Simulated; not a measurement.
# Charge state 0 of Ni_Mg in MgF2 (P4_2/mnm), part 2 of 2

Wanted: the geometry of Ni_Mg at charge 0 in MgF2 (P4_2/mnm), and the states that it brings. We take a cell of 72 host atoms with 1 Mg taken out and 1 Ni put in.

Plane-wave PAW DFT, PBEsol; relaxation and single points of a defect supercell.

So far: The structure; Geometry, PBEsol; Relaxing the atoms.

### 4. Levels and charges at this geometry

Level of this step: plane-wave PAW DFT, PBEsol; single point of a neutral defect supercell on the structure relaxed with PBEsol; PAW set soft_1.

The relaxed structure is kept and the sampling changed to a 2×2×2 shifted mesh. This run also reports how far each state near the gap is spread.

The sampling is now a 2×2×2 shifted mesh.

q0.point/input.yaml reads:

```yaml
crystal:
  checkpoint: "../q0.relax_smeared.run"
  host: checkpoint
basis:
  ecutwfc: 420
  xc_grid: 2
hamiltonian:
  xc: pbesol
  pseudopotentials: { kind: paw, paw: { folder: soft_1 }, xc_functional: pbe }
kpoints:
  mp_grid: { grid: [2, 2, 2], shift: [0.5, 0.5, 0.5] }
scf:
  occupations: { method: fermi_dirac, width: 0.01 }
  max_iter: 80
output:
  forces: true
  eigenvalues: true
  charged_corrections:
    epsilon: [2.03, 2.03, 2.06]
    static_epsilon: [5.73, 5.73, 4.84]
    defect_position: [0.5, 0.5, 0.666667]
  eigenstates: { localisation: true }
  populations: true
  band_densities: [{ bands: [v1, v1] }, { bands: [c1, c1] }]
  write_density: true
  write_potential: true
  volumetric_format: npy
checkpoint:
  read: "../q0.relax_smeared.run"
  write: "../q0.point.run"
  compress: false
  write_wavefunctions: false
  write_every: 100000
```

On the command line:

```sh
> dft run input.yaml --threads 4 --pin off --max-ram 15073MiB --backend cpu --events-out ev --progress --plain --runs-dir out
```

Numbers of over 12 decimals in the logs are rounded to 6 here.

Log:

```text
[...]
crystal.checkpoint: the structure is that of <dir>, a `relax` run, at its step 4: its result, under pbesol at a charge of 0 e; 72 atoms read, 0 with a starting moment; crystal.structure_sha256 for this input is
[...]
Crystal: 72 atoms, lattice volume = 791.292 Å³
Basis set: ecut = 420 eV, 15483 PW (Γ), exchange–correlation on 128×128×128 points (8 copies of the dense FFT grid, shifted against one another)
Bands: 364, of which v1, the nominal top of the filled ones, is band 292 counted from 1 (291 counted from 0)
Symmetry: 1 space group operations
[...]
k-points: 4 of 8 (time reversal used)
[...]
Stability of the state it starts from, as read at its close in the unpolarized treatment: not read negative (Ritz values of 1 − χ₀K, real part plus size of imaginary part, from 1.0 to 1.1, by its mixing steps under no symmetry)
[...]
SCF iter  23: F=-88316.666351 eV  HF=-88316.666351 eV  |F-HF|=8.35e-8  |Δ(HF+E_count)|=   1.16e-9  Δρ=3.96e-6  dr2=9.70e-8  ethr=1.71e-11  ⟨swp⟩=6.0  Hψ=6942  notcnv=0
SCF 1 converged in 23 iterations: F = -88316.666351 eV  dr2 = 9.70e-8
[...]
SCF converged after 23 iterations
Free energy (F): -88316.666351 eV
[...]
Internal energy: -88316.638725 eV  (E = F + TS)
E sigma→0 (E₀):  -88316.652538 eV
Entropy (-TS):   -0.027626 eV (-0.384 meV/atom)
Fermi energy:    5.649204 eV
[...]
--- Forces (eV/Å), atoms counted from 1 ---
  atom   1  Mg     0.00083711     0.00275150    -0.00028074
  atom   2  Mg    -0.00208613     0.00059979     0.00300409
  [... 12 atoms left out ...]
  atom  15  F      0.00240747     0.00152707    -0.00032228
  [... 12 atoms left out ...]
  atom  28  F     -0.00117082    -0.00052560     0.00097011
  [... 5 atoms left out ...]
  atom  34  F     -0.00065218    -0.00113981     0.00049806
  [... 13 atoms left out ...]
  atom  48  F     -0.00262327     0.00058549     0.00030417
  [... 4 atoms left out ...]
  atom  53  F      0.00105597    -0.00041810     0.00005303
  atom  54  F     -0.00084693     0.00042554    -0.00074242
  [... 1 atom left out ...]
  atom  56  Mg     0.00013650     0.00261719    -0.00201523
  [... 5 atoms left out ...]
  atom  62  Mg     0.00352616     0.00012867     0.00161110
  [... 5 atoms left out ...]
  atom  68  Ni     0.00045358    -0.00108165    -0.00009705
  [... 2 atoms left out ...]
  atom  71  F     -0.00169161    -0.00233545     0.00004445
  [... 1 atom left out ...]
  max |Σ_I F_I| component: 1.89e-5 eV/Å
--- Band table (eV) ---
[...]
[... further k-points left out ...]
--- Löwdin populations: 72 sites ---
  site symbol       q [e]
     0     Mg      8.3442
     1     Mg      8.3440
  [... 12 atoms left out ...]
    14      F      7.6947
  [... 12 atoms left out ...]
    27      F      7.7035
  [... 5 atoms left out ...]
    33      F      7.7035
  [... 13 atoms left out ...]
    47      F      7.7035
  [... 4 atoms left out ...]
    52      F      7.7766
    53      F      7.7035
  [... 1 atom left out ...]
    55     Mg      8.3443
  [... 5 atoms left out ...]
    61     Mg      8.3443
  [... 5 atoms left out ...]
    67     Ni     16.8102
  [... 2 atoms left out ...]
    70      F      7.6946
  [... 1 atom left out ...]
  spilling = 0.004231 (of n_electrons = 584.000000)
--- Band densities, each state counted as filled ---
  window                                       electrons  max residual (eV)  cut levels
  bands: [v1, v1]                               2.000000            7.3e-10           0
  bands: [c1, c1]                               2.000000            9.9e-10           0
```

Run time: 3.1 min. Hardware: 4 threads of Arm Neoverse V2, shared host; peak memory 5 GiB.

Under PBEsol at a 2×2×2 shifted mesh the largest force component on this structure is 0.01 eV/Å.

From eigenstates.tsv, first k-point; energies on the run's zero. The participation number counts the atoms that a state is spread over, of 72; bands count from 0.

```tsv
spin	band	energy (eV)	occupation	participation	largest share on	share
both	287	2.177	2.00	48.3	F42	0.02
both	288	4.683	2.00	1.2	Ni68	0.91
both	289	4.684	2.00	1.3	Ni68	0.88
both	290	4.778	2.00	1.3	Ni68	0.88
both	291	5.648	1.06	1.6	Ni68	0.79
both	292	5.651	0.91	1.6	Ni68	0.78
both	293	9.721	0.00	70.2	Ni68	0.02
both	294	10.903	0.00	50.3	Ni68	0.05
both	295	10.992	0.00	56.2	F35	0.02
both	296	11.061	0.00	64.8	F3	0.03
both	297	11.934	0.00	51.1	Ni68	0.05
```

Valence electrons by atom (Löwdin), nearest atoms first, with the excess over far atoms of the same element, which can also hold differences between inequivalent host sites (the log counts sites from 0):

```tsv
atom	distance from the centre (Å)	electrons	excess
Ni68	0.01	16.810	-
F15	1.98	7.695	-0.082
F71	1.98	7.695	-0.082
F54	2.01	7.703	-0.073
F34	2.02	7.703	-0.073
F48	2.02	7.703	-0.073
F28	2.02	7.703	-0.073
Mg56	3.06	8.344	0.000
```

Valence density in the ab plane at fractional z = 0.667, through the centre, with atoms of Mg and F and Ni within 0.45 Å of it. It is the smooth field of the valence electrons, not physical close to the nuclei.

Ten steps, logarithmic in the rise over the least value, from '_' (0 e/Å³) to '@' (40 e/Å³), each cell a mean:
```
##++__________________::**##++__________________::**
::..__________..::::::....::..__________..::::::....
______________::++**==::________________::++**==::__
____________..--**##++::______________..--**##++::__
______________::==++--..________________::==++==..__
________..____....::..____________..____....::..____
____..----::..________________..----::..____________
__..--****==..______________..--****==..____________
__..--**##==..______________..--**##++::____________
__..::====::..________..::::..::====--..____________
**--......____________--**##==......____________..++
%%**..______________..==@@@@##::________________--##
##++..______________..==##%%**::________________::**
--..__________..::--::::--==--..________..::::::..::
______________::++**==::....____________::++**==::__
____________..--**##++::________________--**##++::__
______________::==++==..________________::==++==..__
________..______..::..____________..______..::..____
____..--==::..________________..----::..____________
__..--****==::______________..--****==::____________
__..--**##++::______________..--**##++::____________
____::--==::..________________::====--..____________
++--......____________..==++--......____________..==
%%**..________________--##%%**..________________--##
```
Columns run along a (9.3 Å), rows up along b (9.3 Å). Atoms in or near the plane, at fractional coordinates: Mg at (0.00, 0.00), F at (0.35, 0.35), F at (0.15, 0.15), Mg at (0.00, 0.50), F at (0.35, 0.85), F at (0.15, 0.65), Mg at (0.50, 0.00), F at (0.85, 0.35), F at (0.65, 0.15), Ni at (0.50, 0.50), F at (0.85, 0.85), F at (0.65, 0.65).

Electrostatic potential energy in the ab plane at fractional z = 0.667, through the centre, with atoms of Mg and F and Ni within 0.45 Å of it. With pseudopotentials it is smooth inside the atoms' cores, unlike the true potential.

Values in eV, 13 rows by 16 columns, each cell a mean:
```
-32  -4   8  10  10   5   1 -25 -32  -5   8  10  10   6   1 -25
  4   7   9  10  -1 -33 -19   5   5   7   9  10  -1 -32 -19   5
 10  10   9   8   2 -19  -7  10  10  10   9   8   2 -20  -7  10
 11   5 -11   0   7   9  10  11  11   5 -10   0   7   9  10  11
  7  -9 -38 -16   9  10   9   8   7 -10 -38 -16   9   9   9   7
-24  -2  -1   8  11  10   4 -10 -11  -5  -2   7  11   9   4 -17
-44 -11   7  10  11   9  -3  -6   2 -10   8  11  11   9   0 -39
-10   3   9  10   7 -12  -7  -6  -7   3   9  10   7 -11  -6  -6
  9   9   9   9  -3 -36 -22   8   9  10  10   9  -2 -36 -23   9
 11  10   7   7   6   1   7  11  11  10   7   7   6   1   6  11
  9  -4 -33 -13   8   9  10  10  10  -4 -32 -13   8   9  10  10
 -2  -3 -22  -5  10   9   7   0  -2  -4 -23  -5  10   9   7   0
-42  -9   7  10  11   9   0 -35 -41 -10   7  10  11   9   1 -35
```
Columns run along a (9.3 Å; values clipped at the 3rd and 97th percentile), rows up along b (9.3 Å). Atoms in or near the plane, at fractional coordinates: Mg at (0.00, 0.00), F at (0.35, 0.35), F at (0.15, 0.15), Mg at (0.00, 0.50), F at (0.35, 0.85), F at (0.15, 0.65), Mg at (0.50, 0.00), F at (0.85, 0.35), F at (0.65, 0.15), Ni at (0.50, 0.50), F at (0.85, 0.85), F at (0.65, 0.65).

### 5. What came out

* charge: 0
* total moment: none, the run has no spin polarisation
* energy over the lowest state of this charge, uncorrected: 1.26 eV
* energy gained in the first finished relaxation of this state as set up: 0.73 eV, from the randomly displaced start
* largest displacement from the ideal sites: 0.02 Å
* neighbours of Ni68: F 1.98, F 1.98, F 2.02, F 2.02, F 2.02, F 2.02 Å
* move of Ni68 off its site: 0.00 Å
* states at the filling edge: filled in part

In words: At charge 0 the cell relaxes by 0.73 eV from its start (a figure that depends in part on that start) in its first finished relaxation; after the last one (PBEsol) atoms stand up to 0.02 Å from the ideal sites. place-levels (PBEsol) holds charge 0 at 2 μB (lowest) and 0 μB (1.26 eV over the lowest), and puts (+1/0) at 1.15 eV and (0/−1) at 6.05 eV above the valence top, with a gap of 6.89 eV. Another run of this charge, with another spin or start, lies 1.26 eV lower under PBEsol at a 2×2×2 shifted mesh, so this is not the ground state. The energy fell by 0.729 eV from the randomly displaced start; against the sites as typed, F48 ends farthest off, by 0.02 Å, once the mean shift is taken out. Under PBEsol at a 2×2×2 shifted mesh, some levels at the filling edge are filled in part, under a smearing of 0.01 eV. Fixed occupations did not converge here, and a width of 0.01 eV did. Keep in mind: PBEsol makes the gap too small and tends to spread out bound carriers.

[Logs are printed without paths, hosts, clocks, repeated set-up lines and the standing remarks that a program may print on its own settings, such as how far it seeks lower states.]

[Hosts, paths, dates, database ids (printed as entryN), source tags and the programs' standing remarks are cut or masked in the printed files.]

[A defect's name tells the site on which it was built; relaxed atoms can leave that site.]

[For some hosts the program warned that the k-mesh of the response run may be too coarse for force constants and the static dielectric constant; such warnings are not shown here.]
